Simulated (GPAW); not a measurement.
Records of electronic-structure calculations.

TiO2 (Anatase): optical spectrum from first principles. The structure is tetragonal, space group I4_1/amd (No. 141). Conventional cell: a = 3.784 Å, b = 3.784 Å, c = 9.515 Å, α = 90.00°, β = 90.00°, γ = 90.00°. Nearest to Ti lie 6 O at 1.93 to 1.98 Å. Nearest to O lie 3 Ti at 1.93 to 1.98 Å. Farther neighbours and most contacts between anions are not listed. The calculation used DFT, PBE, plane-wave PAW (GPAW data sets), scalar-relativistic, RPA, optical limit (and 2 further levels or steps) in GPAW 26.7.0, with response mesh 11×11×11, line width 0.12 eV, local field cutoff 50 eV, cutoff 550 eV, RPA kernel in one of its runs. The electronic dielectric constant ε∞, mean over x, y and z (by symmetry where fewer were run) (RPA) is 5.92 and the main peak of Im epsilon, first axis is 4.90 eV. It took 3 runs, 15 min in all on 1 thread of Arm Neoverse V2, shared host (the runs of this entry). At this level (PBE, RPA) TiO2 has a mean ε∞ = 5.92 and n = 2.49 at 1550 nm (E ∥ x), and Im ε peaks at 4.9 eV (E ∥ x). On the mesh the gap is 2.13 eV and the least direct gap 2.48 eV, so on this mesh the band edges lie at different points. In this version of GPAW the matrix elements of the optical limit are incomplete, which can lower ε − 1 by up to a tenth where first-row anions or d states rule, and shift it by more in d metals. Excitons and phonon-assisted transitions are missing; PBE gaps are as a rule too small, which pulls the onset down and ε∞ up. Distinct maxima of Im ε, read by a parabola through the highest points, lie at 4.21 eV (8.0), 4.90 eV (8.1), 6.88 eV (6.1) and 7.34 eV (6.2) for E ∥ x.

[Hosts, paths, dates, database ids (printed as entryN), source tags and the programs' standing remarks are cut or masked in the printed files.]
